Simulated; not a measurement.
## PbSe (Fm-3m): least direct gap against volume

The cell of PbSe (Fm-3m) is scaled evenly and the response computed anew at each volume, on one mesh.

It takes space group Fm-3m (No. 225, cubic). The conventional cell has a = 6.121 Å, b = 6.121 Å, c = 6.121 Å, α = 90.00°, β = 90.00°, γ = 90.00°. Pb on site a has 6 Se at 3.06 Å as nearest neighbours. Around Se on site b lie 6 Pb at 3.06 Å.

Method: PBE, independent particles, k-mesh 6×6×6 with interpolation inside its cells, Gaussian parameter 0.1 eV.

Launch of the response step: `dft run input.yaml --threads 4 --pin off --max-ram 8192MiB --backend cpu --events-out ev --progress --plain --runs-dir out`. The series took 49 s in all, on 4 threads of Intel(R) Xeon(R) Platinum 8259CL CPU @ 2.50GHz (Skylake/Cascade Lake), on a shared host.

| V/V₀ | V (Å³, primitive cell) | least direct gap (eV) |
| --- | --- | --- |
| 0.94 | 53.90 | 0.061 |
| 0.96 | 55.05 | 0.142 |
| 0.98 | 56.19 | 0.217 |
| 1.00 | 57.34 | 0.287 |
| 1.02 | 58.49 | 0.352 |
| 1.04 | 59.64 | 0.411 |
| 1.06 | 60.78 | ? |

For small changes the quantity should be close to linear in ln V.

Working, on the rows shown:

| x = ln(V/V₀) | y = least direct gap |
| --- | --- |
| -0.0618754 | 0.061 |
| -0.040822 | 0.142 |
| -0.0202027 | 0.217 |
| 0 | 0.287 |
| 0.0198026 | 0.352 |
| 0.0392207 | 0.411 |

Means: x̄ = -0.010646, ȳ = 0.245. Σ(x − x̄)(y − ȳ) = 0.02478, Σ(x − x̄)² = 0.007154. Slope = 0.02478 / 0.007154 = 3.465; intercept = ȳ − slope · x̄ = 0.28189. The line misses the rows shown by at most 0.0068 eV.

Problem. Fill in the last column of the withheld row.

Solution. At x = 0.058269 the line gives y = 0.48377 eV. The run gave 0.466 eV, so the extrapolation is off by 0.018 eV, 4 % of the range in the table.

Between the rows on either side of x = 0 the slope is (0.352 − 0.217) / (0.019803 − (-0.020203)) = 3.375. That is a volume deformation potential of 3.4 eV: the least direct gap on this mesh narrows by 34 meV for each per cent of compression. Spin-orbit coupling is left out.
